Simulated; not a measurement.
**LaGe2Pt2 (P4/nmm): lattice stability ahead of a resistivity run**

The plan: relax LaGe2Pt2 (P4/nmm), check its phonons, and, if the lattice is stable, compute its Eliashberg function and ρ(T).

Program: an electronic-structure code. Level of theory: DFT PBEsol, scalar-relativistic, plane waves, PAW; PAW set soft_1. Results are calculated unless marked as measured.

Report form: the programs' logs are mostly left out.

## (1) The structure

It takes space group P4/nmm (No. 129, tetragonal). Conventional cell: a = 4.444 Å, b = 4.444 Å, c = 10.106 Å, α = 90.00°, β = 90.00°, γ = 90.00°. La has 8 Ge at 3.34 to 3.38 Å and 9 Pt at 3.38 to 3.73 Å nearest. Ge has 4 Pt at 2.54 Å and 4 Ge at 3.14 Å and 4 La at 3.34 Å nearest. Nearest to Ge lie 5 Pt at 2.49 to 2.59 Å and 4 La at 3.38 Å. Nearest to Pt lie 4 Ge at 2.59 Å and 4 Pt at 3.14 Å and 4 La at 3.39 Å. Nearest to Pt lie 5 Ge at 2.49 to 2.54 Å and 5 La at 3.38 to 3.73 Å. Farther neighbours are not listed.

## (2) Relaxing cell and atoms

Lattice constant and positions set the bands and the force constants, so the cell is relaxed first.

input.yaml

```yaml
crystal:
  lattice:
    - [4.443867, 0.0, 0.0]
    - [0.0, 4.443867, 0.0]
    - [0.0, 0.0, 10.106451]
  atoms:
    - { symbol: La, position: [0.0, 0.5, 0.253579] }
    - { symbol: La, position: [0.5, 0.0, 0.746421] }
    - { symbol: Ge, position: [0.5, 0.5, 0.5] }
    - { symbol: Ge, position: [0.0, 0.0, 0.5] }
    - { symbol: Ge, position: [0.0, 0.5, 0.86862] }
    - { symbol: Ge, position: [0.5, 0.0, 0.13138] }
    - { symbol: Pt, position: [0.5, 0.5, 0.0] }
    - { symbol: Pt, position: [0.0, 0.0, 0.0] }
    - { symbol: Pt, position: [0.0, 0.5, 0.62227] }
    - { symbol: Pt, position: [0.5, 0.0, 0.37773] }
kpoints:
  mp_grid: { grid: [6, 6, 4] }
hamiltonian:
  xc: pbesol
  pseudopotentials: { kind: paw, paw: { folder: soft_1 }, xc_functional: pbe }
scf:
  occupations: { method: gaussian, width: 0.1 }
output:
  forces: true
  stress: true
  eigenvalues: true
relax:
  adjacent_minimum: "off"
  f_tol: 0.005
  max_steps: 80
  cell: { stress_tol: 0.05 }
```

Launch:

```
dft run input.yaml --threads 8 --pin off --max-ram 20480MiB --backend cpu --events-out ev --progress --plain --runs-dir out
```

The job ended after 36 s (8 threads of Intel Xeon Platinum 8223CL at 3.00GHz (Skylake/Cascade Lake), shared host; peak memory 1.4 GiB).

Relaxation path:

```csv
step,energy less that of the first step (eV),largest force component (eV/Å),pressure (GPa),volume (Å³)
1,0.0000,0.3917,-5.97,199.58
2,-0.0497,0.3265,6.08,183.45
3,-0.1870,0.0496,-0.54,191.26
4,-0.1884,0.0275,-0.10,190.69
5,-0.1888,0.0018,-0.01,190.56
6*,-0.1860,0.0021,0.00,190.56
```

Relaxation steps marked * repeat the geometry before them on a plane-wave basis chosen anew for their cell, so energy and pressure can jump there.

Forces are held to the 16 operations that the run works with; a distortion that breaks them can't arise in this run.

```csv
"conventional cell, symmetrised",before,after,change
a (Å),4.444,4.376,-1.5 %
b (Å),4.444,4.376,-1.5 %
c (Å),10.106,9.952,-1.5 %
volume (Å³/atom),19.96,19.06,-4.5 %
```

The atoms that moved most (Å, as changes of fractional coordinates times the final cell):

```csv
atom,dx,dy,dz,length
Ge5,0.000,0.000,0.021,0.021
Ge6,0.000,0.000,-0.021,0.021
La1,0.000,0.000,-0.011,0.011
La2,0.000,0.000,0.011,0.011
Pt9,0.000,0.000,0.011,0.011
Pt10,0.000,0.000,-0.011,0.011
```

This step gave:

| Property | Result |
| --- | --- |
| pressure | -3.67e-4 GPa |
| volume per atom | 19.06 Å³/atom |
| metallic on mesh | yes |
| gap on the k-mesh | 0 eV |

The largest force is now 0.0021 eV/Å and the largest stress component 0.0016 GPa.

## (3) Tight relaxation

Phonons are second derivatives about the minimum, so the remaining forces must be small: the thresholds are tightened.

input.yaml

```yaml
crystal:
  lattice:
    - [4.3757232069, 0.0, 0.0]
    - [0.0, 4.3757232069, 0.0]
    - [0.0, 0.0, 9.9523035586]
  atoms:
    - { symbol: La, position: [0.0, 0.5, 0.2524337021] }
    - { symbol: La, position: [0.5, 0.0, 0.7475662979] }
    - { symbol: Ge, position: [0.5, 0.5, 0.5] }
    - { symbol: Ge, position: [0.0, 0.0, 0.5] }
    - { symbol: Ge, position: [0.0, 0.5, 0.870774836] }
    - { symbol: Ge, position: [0.5, 0.0, 0.129225164] }
    - { symbol: Pt, position: [0.5, 0.5, 0.0] }
    - { symbol: Pt, position: [0.0, 0.0, 0.0] }
    - { symbol: Pt, position: [0.0, 0.5, 0.6233298785] }
    - { symbol: Pt, position: [0.5, 0.0, 0.3766701215] }
kpoints:
  mp_grid: { grid: [6, 6, 3] }
hamiltonian:
  xc: pbesol
  pseudopotentials: { kind: paw, paw: { folder: soft_1 }, xc_functional: pbe }
scf:
  occupations: { method: methfessel_paxton, width: 0.2 }
output:
  forces: true
  stress: true
  eigenvalues: true
relax:
  adjacent_minimum: "off"
  f_tol: 0.001
  max_steps: 60
  cell: { stress_tol: 0.01 }
```

It took 21 s on 8 threads; peak memory 1.3 GiB; 2.5 min of CPU time.

Relaxation path:

```csv
step,energy less that of the first step (eV),largest force component (eV/Å),pressure (GPa),volume (Å³)
1,0.0000,0.0386,0.02,190.56
2,-0.0006,0.0058,-0.04,190.67
3,-0.0006,0.0019,0.01,190.61
4,-0.0006,0.0006,0.00,190.62
5,-0.0007,0.0006,0.00,190.62
```

The log counts 1 steps on a newly chosen plane-wave basis, not all of them marked here; energy and pressure can jump at such steps.

```csv
"conventional cell, symmetrised",before,after,change
a (Å),4.376,4.381,+0.1 %
b (Å),4.376,4.381,+0.1 %
c (Å),9.952,9.930,-0.2 %
volume (Å³/atom),19.06,19.06,+0.0 %
```

Numbers from this step:

```yaml
pressure: -0.001029 GPa
```

The largest force is now 6.4e-4 eV/Å and the largest stress component 0.0022 GPa, small enough for phonons.

## (4) Phonons by linear response: q 2×2×1, k 4×4×2

Couplings are defined for a stable lattice alone, so phonons come first.

input.yaml

```yaml
crystal:
  lattice:
    - [4.3814505641, 0.0, 0.0]
    - [0.0, 4.3814505641, 0.0]
    - [0.0, 0.0, 9.929640828]
  atoms:
    - { symbol: La, position: [0.0, 0.5, 0.2527820497] }
    - { symbol: La, position: [0.5, 0.0, 0.7472179503] }
    - { symbol: Ge, position: [0.5, 0.5, 0.5] }
    - { symbol: Ge, position: [0.0, 0.0, 0.5] }
    - { symbol: Ge, position: [0.0, 0.5, 0.8713142744] }
    - { symbol: Ge, position: [0.5, 0.0, 0.1286857256] }
    - { symbol: Pt, position: [0.5, 0.5, 0.0] }
    - { symbol: Pt, position: [0.0, 0.0, 0.0] }
    - { symbol: Pt, position: [0.0, 0.5, 0.6233973275] }
    - { symbol: Pt, position: [0.5, 0.0, 0.3766026725] }
kpoints:
  mp_grid: { grid: [4, 4, 2] }
hamiltonian:
  xc: pbesol
  pseudopotentials: { kind: paw, paw: { folder: soft_1 }, xc_functional: pbe }
scf:
  occupations: { method: methfessel_paxton, width: 0.2 }
output:
  eigenvalues: true
phonons:
  method: dfpt
  qmesh: [2, 2, 1]
  temperatures: { t_max: 1000, t_step: 50 }
  qpath:
    path:
      - [[0.0, 0.0, 0.0], [0.0, 0.5, 0.0], [0.5, 0.5, 0.0], [0.0, 0.0, 0.0], [0.0, 0.0, 0.5], [0.0, 0.5, 0.5], [0.5, 0.5, 0.5], [0.0, 0.0, 0.5]]
      - [[0.0, 0.5, 0.0], [0.0, 0.5, 0.5]]
      - [[0.5, 0.5, 0.0], [0.5, 0.5, 0.5]]
    npoints: 10
```

It took 3.7 min on 8 threads; peak memory 5.6 GiB.

This step gave:

* share of imaginary modes in the plain interpolation between solved wavevectors: 0.056
* highest frequency, solved or plainly interpolated: 235.1 cm⁻¹

Solved on the 2×2×1 mesh alone; all other wavevectors are interpolated, and an axis with one point has no dispersion of its own. Phonon branches along the path, in cm⁻¹:

```csv
point,branch 1,branch 2,branch 3,branch 4,branch 27,branch 28,branch 29,branch 30
Γ,-21,-21,0,0,229,232,235,235
halfway,-42,-34,-19,43,229,229,230,231
X,-49,-49,12,12,218,218,231,231
halfway,24,24,41,41,224,224,232,232
M,44,44,66,66,221,221,235,235
halfway,-36,11,35,36,217,228,230,235
Γ,-21,-21,0,0,229,232,235,235
halfway,-23,-23,21,21,229,231,235,235
Z,-24,-24,36,36,230,231,235,235
halfway,-42,-37,6,38,229,229,231,231
R,-49,-49,-10,-10,217,217,231,231
halfway,26,26,41,41,223,223,233,233
A,53,53,69,69,221,221,235,235
halfway,-36,-17,36,40,217,228,231,235
Z,-24,-24,36,36,230,231,235,235
jump to X,-49,-49,12,12,218,218,231,231
halfway,-49,-49,5,5,217,217,231,231
R,-49,-49,-10,-10,217,217,231,231
jump to M,44,44,66,66,221,221,235,235
halfway,48,48,68,68,221,221,235,235
A,53,53,69,69,221,221,235,235
```

Lowest modes at the softest wavevector of the mesh. The modes at q = (0.000, 0.500, 0.000) (shares of kinetic energy by element, %) (negative means imaginary):

```csv
mode,frequency (cm⁻¹),La %,Ge %,Pt %
1,-49.2,0,15,85
2,-49.2,0,15,85
3,12.1,2,10,88
4,12.1,2,10,88
5,61.8,6,22,72
6,61.8,6,22,72
```

Displacements in mode 1 (-49.2 cm⁻¹), the largest set to 1, in the home cell:
```
La1 0.00 0.00 0.00
La2 0.07 0.00 0.00
Ge3 0.00 0.00 0.00
Ge4 0.10 0.00 0.00
Ge5 0.00 0.00 0.00
Ge6 0.69 0.00 0.00
Pt7 0.00 0.00 0.00
Pt8 1.00 0.00 0.00
Pt9 0.00 0.00 0.00
Pt100.08 0.00 0.00
```

Displacements in mode 5 (61.8 cm⁻¹), the largest set to 1, in the home cell (x, y, z of the real part, then of the imaginary part):
```
La1 -0.36  0.00  0.00  0.00  0.00  0.00
La2  0.00  0.00  0.00  0.03  0.00  0.00
Ge3 -0.90  0.00  0.00  0.00  0.00  0.00
Ge4  0.01  0.00  0.00  0.08  0.00  0.00
Ge5  0.06  0.00  0.00  0.00  0.00  0.00
Ge6  0.00  0.00  0.00 -0.01  0.00  0.00
Pt7  0.11  0.00  0.00  0.00  0.00  0.00
Pt8  0.00  0.00  0.00 -0.01  0.00  0.00
Pt9 -1.00  0.00  0.00  0.00  0.00  0.00
Pt10 0.01  0.00  0.00  0.09  0.00  0.00
```

Among the solved wavevectors the lowest mode, translations apart, is -49.2 cm⁻¹, imaginary.

## (5) Lattice stability: q 2×2×1, k 6×6×2

An imaginary mode on so few k-points may come from the sampling, so the phonons are repeated with another k mesh.

input.yaml: that of step 4 with these lines changed.

```diff
@@ -17,3 +17,3 @@
 kpoints:
-  mp_grid: { grid: [4, 4, 2] }
+  mp_grid: { grid: [6, 6, 2] }
 hamiltonian:
```

The mesh is denser.

Wall time 6.2 min (8 threads); peak memory 7.2 GiB; 41 min of CPU time.

Numbers from this step:

| Quantity | Value |
| --- | --- |
| share of imaginary modes in the plain interpolation between solved wavevectors | 0.0284 |
| highest frequency, solved or plainly interpolated | 244.5 cm⁻¹ |

Solved on the 2×2×1 mesh alone; all other wavevectors are interpolated, and an axis with one point has no dispersion of its own. Phonon branches along the path, in cm⁻¹:

```csv
point,branch 1,branch 2,branch 3,branch 4,branch 27,branch 28,branch 29,branch 30
Γ,0,0,0,22,229,233,233,244
halfway,-27,-17,13,46,225,226,230,238
X,-42,-42,38,38,214,214,230,230
halfway,33,33,48,48,220,220,232,232
M,48,48,62,62,219,219,234,234
halfway,18,28,38,40,214,225,233,235
Γ,0,0,0,22,229,233,233,244
halfway,12,12,26,26,229,233,233,244
Z,15,15,37,37,229,233,233,244
halfway,-27,9,13,41,226,226,229,238
R,-41,-41,35,35,214,214,231,231
halfway,34,34,48,48,220,220,233,233
A,55,55,65,65,219,219,234,234
halfway,17,20,38,42,213,228,230,236
Z,15,15,37,37,229,233,233,244
jump to X,-42,-42,38,38,214,214,230,230
halfway,-41,-41,37,37,214,214,230,230
R,-41,-41,35,35,214,214,231,231
jump to M,48,48,62,62,219,219,234,234
halfway,52,52,63,63,219,219,234,234
A,55,55,65,65,219,219,234,234
```

Lowest modes at the softest wavevector of the mesh. The modes at q = (0.000, 0.500, 0.000) (shares of kinetic energy by element, %) (negative means imaginary):

```csv
mode,frequency (cm⁻¹),La %,Ge %,Pt %
1,-41.7,1,18,81
2,-41.7,1,18,81
3,38.4,1,13,85
4,38.4,1,13,85
5,60.9,5,22,72
6,60.9,5,22,72
```

Displacements in mode 1 (-41.7 cm⁻¹), the largest set to 1, in the home cell:
```
La1 0.00 0.00 0.00
La2 0.13 0.00 0.00
Ge3 0.00 0.00 0.00
Ge4 0.13 0.00 0.00
Ge5 0.00 0.00 0.00
Ge6 0.75 0.00 0.00
Pt7 0.00 0.00 0.00
Pt8 1.00 0.00 0.00
Pt9 0.00 0.00 0.00
Pt100.08 0.00 0.00
```

Displacements in mode 5 (60.9 cm⁻¹), the largest set to 1, in the home cell:
```
La1  0.00  0.00  0.00
La2  0.32  0.00  0.00
Ge3  0.00  0.00  0.00
Ge4  0.92  0.00  0.00
Ge5  0.00  0.00  0.00
Ge6 -0.08  0.00  0.00
Pt7  0.00  0.00  0.00
Pt8 -0.13  0.00  0.00
Pt9  0.00  0.00  0.00
Pt10 1.00  0.00  0.00
```

The modes has structure finer than the step of the table below, so its rows give means over 10 cm⁻¹, whole bins alone (the curve runs from -52.1 to 262 cm⁻¹). Peaks (cm⁻¹: height): Ge 42.7: 0.0266, 171.1: 0.196, 180.9: 0.216, 200.7: 0.214, 218.4: 0.126, 232.3: 0.207; La 100.0: 0.340; Pt -22.5: 0.0309, 44.7: 0.120, 76.3: 0.182, 115.8: 0.130, 200.7: 0.0579, 232.3: 0.0469.

Phonopy on the run's constants, 13x13x7 mesh, Gaussian sigma 2.2 cm⁻¹. Modes against wavenumber; means over each step; values in 1/cm⁻¹/cell:

```csv
wavenumber (cm⁻¹),Ge,La,Pt
-40,0.00321,1.2e-4,0.0149
-30,0.00393,2.5e-4,0.0178
-20,0.00510,4.2e-4,0.0232
-10,0.00290,4.5e-4,0.0115
0,0.00110,4.2e-4,0.00415
10,0.00628,0.00172,0.0248
20,0.00843,0.00207,0.0361
30,0.00993,0.00321,0.0443
40,0.0191,0.00737,0.0861
50,0.0201,0.00741,0.0881
60,0.0203,0.00634,0.0874
70,0.0233,0.00819,0.137
80,0.0185,0.0237,0.136
90,0.0132,0.0837,0.0539
100,0.0162,0.289,0.0571
110,0.0118,0.131,0.104
120,0.00607,0.0125,0.0964
130,2.5e-4,5.7e-4,0.00870
140,0,0,5.0e-7
150,4.2e-4,2.5e-6,8.5e-7
160,0.0218,5.9e-4,3.6e-4
170,0.148,0.00469,0.00857
180,0.186,0.00526,0.0283
190,0.101,0.00283,0.0211
200,0.151,0.00451,0.0397
210,0.0797,0.00108,0.0153
220,0.111,0.00158,0.0123
230,0.159,0.00138,0.0328
240,0.0499,3.1e-4,0.00872
250,0.00212,1.0e-5,1.9e-4
```

No LO-TO term; unit eigenvectors of the mass-weighted matrix. The modes at Γ (shares of kinetic energy by element, %):

```csv
mode,frequency (cm⁻¹),symmetry,La %,Ge %,Pt %
1,0.0,unnamed,21,22,58
2,0.0,unnamed,21,22,58
3,0.0,unnamed,21,22,58
4,22.0,Eg,1,21,78
5,22.0,Eg,1,21,78
6,57.0,Eu,0,20,79
7,57.0,Eu,0,20,79
8,76.4,B1g,0,0,100
9,80.8,Eg,2,18,80
10,80.8,Eg,2,18,80
11,90.1,Eg,94,1,5
12,90.1,Eg,94,1,5
13,103.6,A1g,96,0,4
14,105.7,Eu,77,3,21
15,105.7,Eu,77,3,21
16,108.8,A2u,38,7,55
17,111.0,A1g,3,8,88
18,114.9,A2u,37,6,57
19,157.7,B1g,0,100,0
20,181.6,Eu,3,80,17
21,181.6,Eu,3,80,17
22,197.2,Eg,2,78,20
23,197.2,Eg,2,78,20
24,200.6,Eu,0,75,25
25,200.6,Eu,0,75,25
26,202.4,A2u,4,80,16
27,228.7,A2u,0,85,15
28,232.8,Eg,2,82,17
29,232.8,Eg,2,82,17
30,244.5,A1g,0,92,8
```

Displacements in mode 4 (22.0 cm⁻¹), the largest set to 1:
```
La1  0.00 -0.10  0.00
La2  0.00  0.10  0.00
Ge3  0.00 -0.06  0.00
Ge4  0.00  0.06  0.00
Ge5  0.00  0.85  0.00
Ge6  0.00 -0.85  0.00
Pt7  0.00 -1.00  0.00
Pt8  0.00  1.00  0.00
Pt9  0.00  0.08  0.00
Pt10 0.00 -0.08  0.00
```

Displacements in mode 6 (57.0 cm⁻¹), the largest set to 1:
```
La1  0.00 -0.08  0.00
La2  0.00 -0.08  0.00
Ge3 -0.02 -0.83  0.00
Ge4 -0.02 -0.83  0.00
Ge5  0.02  0.75  0.00
Ge6  0.02  0.75  0.00
Pt7  0.03  1.00  0.00
Pt8  0.03  1.00  0.00
Pt9 -0.03 -0.91  0.00
Pt10-0.03 -0.91  0.00
```

Among the solved wavevectors the lowest mode, translations apart, is -41.7 cm⁻¹, imaginary.

## (6) What came out

```yaml
phonon_run_of_the_rows_without_a_label_of_their_own: PBEsol, q 2×2×1, k 6×6×2
softest_mode_on_the_q_mesh: -41.7 cm⁻¹ at q = (0, 0.5, 0)
highest_frequency_solved_or_plainly_interpolated: 245 cm⁻¹
```

The lattice is dynamically unstable at this level: a mode at q = (0, 0.5, 0) is imaginary, 41.7i cm⁻¹, so no harmonic coupling constant or resistivity is defined for this structure. These meshes are coarse, and single modes of a metal can move by tens of cm⁻¹ with the k mesh. The mode is weak and these meshes are coarse, so a denser k mesh or another smearing could remove it. Spin–orbit coupling, left out here, matters for Pt. The PAW files were made for PBE; under other functionals the run regenerates their frozen core.

[Logs are printed without paths, hosts, clocks, repeated set-up lines and the standing remarks that a program may print on its own settings, such as how far it seeks lower states.]

[Hosts, paths, dates, database ids (printed as entryN), source tags and the programs' standing remarks are cut or masked in the printed files.]
